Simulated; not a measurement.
**What do other settings change for liquid (Cs,Rb)F at 1100 K (78 atoms)?**

Density of this cell: 3.19 g/cm³. The cell holds 78 atoms: 20 Cs, 19 Rb and 39 F. Cell: a = 13.773 Å, b = 13.773 Å, c = 13.773 Å, α = 90.0°, β = 90.0°, γ = 90.0°. 78 atoms (20 Cs, 19 Rb, 39 F) placed at random at 3.13 g/cm³, melted at 1600 K for 10 ps at fixed volume with the Lennard-Jones and Coulomb ion parameters for SPC/E (Joung and Cheatham, J. Phys. Chem. B 112, 9020 (2008)), full charges. Snapshot at the end of a hold of 15 ps at 1100 K and zero pressure.

Geometry: as built.

Reference run: Kohn-Sham DFT, PBE, PAW (set soft_2), plane waves, cutoff 420 eV, Γ point, fixed occupations.

- r.m.s. force component: 0.3345 eV/Å
- pressure: -0.1471 GPa
- gap (highest filled to lowest empty level): 3.255 eV
- SCF cycles: 9
- time: 10 s on 8 threads of Intel Xeon 6975P-C (Granite Rapids), shared host

Q: Estimate how much each variant changes the results, and its time and memory.
- charge +1 (smearing 0.025 eV, spin polarised)
- own harder PAW set (1050 eV)
- spin polarised
- dispersion D3(BJ)
- support functions low
- cutoff 300 eV
- k-mesh 2×2×2
- functional LDA
- scf.occupations.method = "fermi_dirac" and scf.occupations.width = 0.2

Each row is set against the plane-wave reference (Kohn-Sham DFT, PBE, PAW (set soft_2), plane waves; r.m.s. force component 0.335 eV/Å). Energies are set beside the reference only for runs with its functional, potentials and electron count. The program adds a Pulay correction for the finite basis to its stress, so pressure follows the cutoff otherwise than in a code without one. Times are for 8 threads of Intel Xeon 6975P-C (Granite Rapids), shared host. The reference's time includes grids, which some other runs skip.

```csv
run,"Δ force, r.m.s. (meV/Å)",share of r.m.s. force (%),Δ energy (meV/atom),Δ pressure (GPa),Δ gap (eV),cycles,time,host memory (GiB)
reference,-,-,-,-,-,9,10 s,3.2
"charge +1 (smearing 0.025 eV, spin polarised)",52.3,15.6,-,-,-,70,63 s,5.4
own harder PAW set (1050 eV),0.285,0.0853,-,0.0015,-1.0e-4,15,79 s,11
spin polarised §,0.006,0.0019,0,0,0,15,13 s,3.7
dispersion D3(BJ),2.44,0.731,-,-0.499,0,9,9.6 s,3.2
support functions low,0.541,0.162,-4.00,0.003,-6.0e-4,16,1.8 min,7.7
cutoff 300 eV,9.28,2.78,315,-0.0554,0.0051,10,6.6 s,2.1
k-mesh 2×2×2,0.23,0.0687,-0.226,-5.0e-4,0.0015,9,83 s,13
functional LDA,115,34.5,-,-2.34,-0.175,11,9.9 s,3.0
scf.occupations.method = "fermi_dirac" and scf.occupations.width = 0.2,0.104,0.0312,-0.0046,1.0e-4,0.0029,9,10 s,3.3
```

§ No starting moments were typed, so this run doesn't test for magnetism.

Among the changes of functional, dispersion, potentials or spin set against this reference that can be judged, functional LDA moves the forces most, by 115 meV/Å r.m.s. (34 %). Left aside, for changing more than the model or being in doubt: spin polarised (0.006 meV/Å). Among numerical settings the force difference runs from 0.10 meV/Å (scf.occupations.method = "fermi_dirac" and scf.occupations.width = 0.2) to 9.3 meV/Å (cutoff 300 eV). At 78 atoms the run with support functions low takes roughly 11 times the time of plane waves (whose run also made extra analyses, so the like-for-like ratio is larger), in 16 SCF cycles against 9. Differences between support functions and plane waves include what basis error the plane-wave run still has. 

[Logs are printed without paths, hosts, clocks, repeated set-up lines and the standing remarks that a program may print on its own settings, such as how far it seeks lower states.]

[Hosts, paths, dates, database ids (printed as entryN), source tags and the programs' standing remarks are cut or masked in the printed files.]
